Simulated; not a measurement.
## The energy per atom of Rh (fcc)

Wanted: Rh (fcc) at rest, in the settings of the defect cells.

Program: an electronic-structure code. Level of theory: plane-wave PAW DFT, PBEsol; relaxation of a reference phase for chemical potentials; PAW set soft_1. Results are calculated unless marked as measured.

### 1. The starting structure

It takes space group Fm-3m (No. 225, cubic). The conventional cell has a = 3.803 Å, b = 3.803 Å, c = 3.803 Å, α = 90.00°, β = 90.00°, γ = 90.00°. Rh has 12 Rh at 2.69 Å nearest.

Coordinates:

```cif
data_structure
_symmetry_space_group_name_H-M 'P 1'
_symmetry_Int_Tables_number 1
_cell_length_a 2.6892
_cell_length_b 2.6892
_cell_length_c 2.6892
_cell_angle_alpha 60.000
_cell_angle_beta 60.000
_cell_angle_gamma 60.000
_cell_volume 13.75
loop_
_atom_site_label
_atom_site_type_symbol
_atom_site_fract_x
_atom_site_fract_y
_atom_site_fract_z
_atom_site_occupancy
Rh1 Rh 0.00000 0.00000 0.00000 1
```

### 2. Reference phase

Lattice and positions are set free, within the symmetry that the program keeps.

The input, Rh.pbesol/input.yaml:

```yaml
crystal:
  lattice:
    - [0.0, 1.90155, 1.90155]
    - [1.90155, 0.0, 1.90155]
    - [1.90155, 1.90155, 0.0]
  atoms:
    - { symbol: Rh, position: [0.0, 0.0, 0.0] }
basis:
  ecutwfc: 420
  xc_grid: 2
hamiltonian:
  xc: pbesol
  pseudopotentials: { kind: paw, paw: { folder: soft_1 }, xc_functional: pbe }
kpoints:
  mp_grid: { grid: [17, 17, 17] }
scf:
  occupations: { method: fermi_dirac, width: 0.05 }
  max_iter: 150
output:
  forces: true
  stress: true
relax:
  f_tol: 0.01
  max_steps: 60
  cell: {}
checkpoint:
  write: "../Rh.pbesol.run"
  compress: false
  write_wavefunctions: false
  write_every: 100000
```

Command:

```
> dft run input.yaml --threads 4 --pin off --max-ram 13189MiB --backend cpu --events-out ev --progress --plain --runs-dir out
```

Numbers of over 12 decimals in the logs are rounded to 6 here.

The log of the run:

```text
[... repeated set-up lines and file paths are left out, and long positions are rounded to six places ...]
Engine: dft, aarch64-unknown-linux-gnu
Pseudopotentials: kind: paw
Pseudopotential: Rh, paw, valence charge 17, recommended cutoff 420 eV (normal), soft_1/Rh.paw
Functional definition: PBEsol
  exchange = pbesol_x
  correlation = pbesol_c
Crystal: 1 atoms, lattice volume = 13.752 Å³
Basis set: ecut = 420 eV, 283 PW (Γ), exchange–correlation on 36×36×36 points (8 copies of the dense FFT grid, shifted against one another)
Bands: 13, of which v1, the nominal top of the filled ones, is band 9 counted from 1 (8 counted from 0)
Symmetry: 48 space group operations
Space group: Fm-3m (ITA 225), of the structure as read, at distance tolerance 2.4e-5 Å
k-points: 165 of 4913
Non-local potential: Rh, projectors of the file, l = 0: 3, l = 1: 2, l = 2: 2, l = 3: 1
PAW form: soft (Blöchl's): semilocal exchange-correlation on the pseudo side does not see the compensation charge
PAW frozen core: Rh, regenerated for the run's functional, and the local potential with it (the file was generated under x = pbe(κ = 0.804, μ = 0.219515), c = pbe(β = 0.066725))
PAW one-centre angular grid: Rh, 590 points (default); XC on 64 Gauss nodes
Initial density: superposition of atomic densities (chi_scale 0.1, normalization cell)
Initial wavefunctions: pseudopotential atomic-orbital guess
Functional: x = pbesol(κ = 0.804, μ = 0.123457), c = pbesol(β = 0.046)
SCF iter   1: F=—  HF=-6339.389705 eV  |F-HF|=—  |Δ(HF+E_count)|=         —  Δρ=1.22e-1  dr2=1.90e0  ethr=3.10e-3  ⟨swp⟩=5.3  Hψ=11641  notcnv=0
preconditioner: auto → none  [metal: Δε(μ)=0.002 eV  Ē_g=13.726 eV  σ=0.050 eV  W_gap=0.01  n_scr=0 (ndim 8)  ℏωp=30.0 eV  f_vac=0.000  D(μ)=1.05/eV (n_scr^D=14)]
SCF iter   2: F=—  HF=-6338.853887 eV  |F-HF|=—  |Δ(HF+E_count)|=   5.36e-1  Δρ=4.75e-2  dr2=1.82e-1  ethr=3.10e-3  ⟨swp⟩=2.0  Hψ=5447  notcnv=0
SCF iter   3: F=—  HF=-6338.794890 eV  |F-HF|=—  |Δ(HF+E_count)|=   5.90e-2  Δρ=1.50e-2  dr2=9.01e-3  ethr=1.07e-3  ⟨swp⟩=2.6  Hψ=4344  notcnv=0
SCF iter   4: F=—  HF=-6338.792945 eV  |F-HF|=—  |Δ(HF+E_count)|=   1.94e-3  Δρ=9.59e-4  dr2=6.53e-5  ethr=5.30e-5  ⟨swp⟩=1.1  Hψ=2281  notcnv=0
SCF iter   5: F=—  HF=-6338.792950 eV  |F-HF|=—  |Δ(HF+E_count)|=   4.99e-6  Δρ=1.04e-4  dr2=4.48e-7  ethr=3.84e-7  ⟨swp⟩=2.1  Hψ=3539  notcnv=0
SCF iter   6: F=-6338.792950 eV  HF=-6338.792950 eV  |F-HF|=2.41e-9  |Δ(HF+E_count)|=   5.64e-8  Δρ=8.83e-6  dr2=4.48e-9  ethr=5.88e-10  ⟨swp⟩=4.0  Hψ=6877  notcnv=0
SCF 1 converged in 6 iterations: F = -6338.792950 eV  dr2 = 4.48e-9
  greatest PAW one-centre occupation: 0.999 electrons in one spin orbital (limit 2), on the Rh atom at site 0 (counted from 0), in its partial waves of l = 0
relax step   1: F+E_penalty+E_count = -6338.79295034 eV  Δ(F+E_penalty+E_count) = +0.000e0 eV  max|allowed force component| = 0.000e0 eV/Å  Δτ_max = 0.0000 Å  P = -5.115 GPa  Ω = 13.752 Å³  (6 SCF iters, dr2 threshold 1.00e-7 eV, accepted)
[... the SCF cycles and remarks between the steps are left out from here to the last step ...]
relax step   2: F+E_penalty+E_count = -6338.79417800 eV  Δ(F+E_penalty+E_count) = -1.228e-3 eV  max|allowed force component| = 0.000e0 eV/Å  Δτ_max = 0.0000 Å  P = +4.787 GPa  Ω = 13.295 Å³  energy of the carried Pulay correction = +2.768e-4 eV  (6 SCF iters, dr2 threshold 1.00e-7 eV, accepted)
relax step   3: F+E_penalty+E_count = -6338.79711156 eV  Δ(F+E_penalty+E_count) = -2.934e-3 eV  max|allowed force component| = 0.000e0 eV/Å  Δτ_max = 0.0000 Å  P = -0.172 GPa  Ω = 13.512 Å³  energy of the carried Pulay correction = +1.441e-4 eV  (5 SCF iters, dr2 threshold 1.00e-7 eV, accepted)
relax step   4: F+E_penalty+E_count = -6338.79712041 eV  Δ(F+E_penalty+E_count) = -8.847e-6 eV  max|allowed force component| = 0.000e0 eV/Å  Δτ_max = 0.0000 Å  P = -0.005 GPa  Ω = 13.504 Å³  energy of the carried Pulay correction = +1.488e-4 eV  (2 SCF iters, dr2 threshold 7.43e-8 eV, accepted)
Initial wavefunctions: pseudopotential atomic-orbital guess (no wavefunctions were taken with the density)
iter 1 solved again at ethr=2.25e-8 eV; its pass at ethr=3.10e-3 eV (dr2=3.82e-6 eV) is discarded
SCF iter   1: F=—  HF=-6338.796960 eV  |F-HF|=—  |Δ(HF+E_count)|=         —  Δρ=4.83e-5  dr2=8.57e-8  ethr=2.25e-8  ⟨swp⟩=3.0  Hψ=17518  notcnv=0
SCF iter   2: F=—  HF=-6338.796963 eV  |F-HF|=—  |Δ(HF+E_count)|=   3.28e-6  Δρ=2.03e-5  dr2=1.41e-8  ethr=5.04e-10  ⟨swp⟩=2.2  Hψ=3301  notcnv=0
SCF iter   3: F=—  HF=-6338.796963 eV  |F-HF|=—  |Δ(HF+E_count)|=   2.22e-9  Δρ=9.86e-6  dr2=2.14e-9  ethr=8.31e-11  ⟨swp⟩=2.3  Hψ=2737  notcnv=0
SCF iter   4: F=—  HF=-6338.796963 eV  |F-HF|=—  |Δ(HF+E_count)|=   1.62e-9  Δρ=9.06e-7  dr2=1.82e-11  ethr=1.26e-11  ⟨swp⟩=2.6  Hψ=3524  notcnv=0
SCF iter   5: F=-6338.796963 eV  HF=-6338.796963 eV  |F-HF|=1.82e-12  |Δ(HF+E_count)|=  4.09e-11  Δρ=2.90e-8  dr2=2.64e-14  ethr=1.00e-12  ⟨swp⟩=4.4  Hψ=7194  notcnv=0
SCF 5 converged in 5 iterations: F = -6338.796963 eV  dr2 = 2.64e-14
relax step   5: F+E_penalty+E_count = -6338.79696315 eV  Δ(F+E_penalty+E_count) = +1.573e-4 eV  max|allowed force component| = 0.000e0 eV/Å  Δτ_max = 0.0000 Å  P = -0.000 GPa  Ω = 13.504 Å³  stress off target by 3.12e-4 GPa  SCF on the basis re-selected at this cell (its energy is not comparable with the rows above)  (5 SCF iters)
basis re-selected at this cell: Δ(F+E_penalty+E_count) = +1.573e-4 eV, ΔP = +0.004 GPa vs the last step (what re-selecting the basis moved, of the pressure what is left beyond the Pulay correction that the steps carried, after the strain that the cell walked [...]
SCF converged after 5 iterations
Free energy (F): -6338.796963 eV
Harris-Foulkes:  -6338.796963 eV  (|F-HF|=1.82e-12)
Internal energy: -6338.788477 eV  (E = F + TS)
E sigma→0 (E₀):  -6338.792720 eV
Entropy (-TS):   -0.008486 eV (-8.486 meV/atom)
Fermi energy:    22.789443 eV
--- Per-component energies (eV) ---
  E_band       = -79.480794
  E_kinetic    = 537.883612
  E_local      = -1449.726954  (includes V_loc(G=0)·N_el)
  E_nonlocal   = 300.085000
  E_hartree    = 537.562094
  E_xc         = -200.973099
  E_vxc        = -253.121905  (∫ρ·V_xc dr)
  E_paw        = -3540.221424  (= ΣΔE_a)
  E_vpaw       = -289.724780  (= ΣTr[D̂ρ^β])
  E_aug_tail   = 0.000047  (compensation charges beyond the density's cutoff)
  E_ewald      = -2523.673954
  E_core_change = 0.276201  (= ΣΔE_core)
  E_smearing   = -0.008486  (= −TS)
  E_closure    = 0.000000  (closes the sum)
  Σ components = -6338.796963   (vs F -6338.796963, Δ=0.00e0)
--- Forces (eV/Å), atoms counted from 1 ---
  atom   1  Rh     0.00000000     0.00000000     0.00000000
  max |Σ_I F_I| component: 3.08e-32 eV/Å
--- Stress (GPa, compression-positive) ---
       -0.000312      -0.000000      -0.000000
       -0.000000      -0.000312      -0.000000
       -0.000000       0.000000      -0.000312
  P = ⅓ Tr σ = -0.0003 GPa (-0.003 kbar)
--- Relaxed structure (4 steps of the walk, 4 accepted, 1 SCFs on fresh bases) ---
  F+E_penalty+E_count = -6338.79696315 eV   max|allowed force component| = 0.000e0 eV/Å   (the final SCF, on the basis selected at the relaxed cell)
  cell:  # Å, volume = 13.5045 Å³
    - [0, 1.890091, 1.890091]
    - [1.890091, 0, 1.890091]
    - [1.890091, 1.890091, 0]
  atoms:
    - { symbol: Rh, position: [0.0, 0.0, 0.0] }
```

Elapsed: 2.8 s, on 4 threads of Arm Neoverse V1, shared host; peak memory 0.3 GiB; 8.1 s of CPU time.

Relaxation path:

```
step  energy less that of the first step (eV)  largest force component (eV/Å)  pressure (GPa)  volume (Å³)
   1                                   0.0000                          0.0000           -5.11        13.75
   2                                  -0.0012                          0.0000            4.79        13.30
   3                                  -0.0042                          0.0000           -0.17        13.51
   4                                  -0.0042                          0.0000            0.00        13.50
  5*                                  -0.0040                          0.0000            0.00        13.50
```

Relaxation steps marked * repeat the geometry before them on a plane-wave basis chosen anew for their cell, so energy and pressure can jump there.

```
conventional cell, symmetrised  before  after  change
                         a (Å)   3.803  3.780  -0.6 %
                         b (Å)   3.803  3.780  -0.6 %
                         c (Å)   3.803  3.780  -0.6 %
              volume (Å³/atom)   13.75  13.50  -1.8 %
```

The relaxed structure:

```xyz
1
Lattice="0.0000 1.8901 1.8901 1.8901 0.0000 1.8901 1.8901 1.8901 0.0000" Properties=species:S:1:pos:R:3 pbc="T T T"
Rh    0.0000    0.0000    0.0000
```

Numbers from this step:

```
energy per atom on the program's zero : -6338.7927 eV
```

The relaxation ends with a pressure of 0.00 GPa.

### 3. Results

```yaml
volume_per_atom_start_and_end: 13.75 and 13.50 Å³
cell_vectors_at_the_end_lengths: 2.673, 2.673, 2.673 Å
```

The cell shrank by 1.8 % in volume. The energy per atom is on the program's own zero and has a meaning only in differences between runs alike.

[Logs are printed without paths, hosts, clocks, repeated set-up lines and the standing remarks that a program may print on its own settings, such as how far it seeks lower states.]

[Elemental Th, Pa, Ac and Ra were run at their measured lattice, without relaxation.]

[Hosts, paths, dates, database ids (printed as entryN), source tags and the programs' standing remarks are cut or masked in the printed files.]
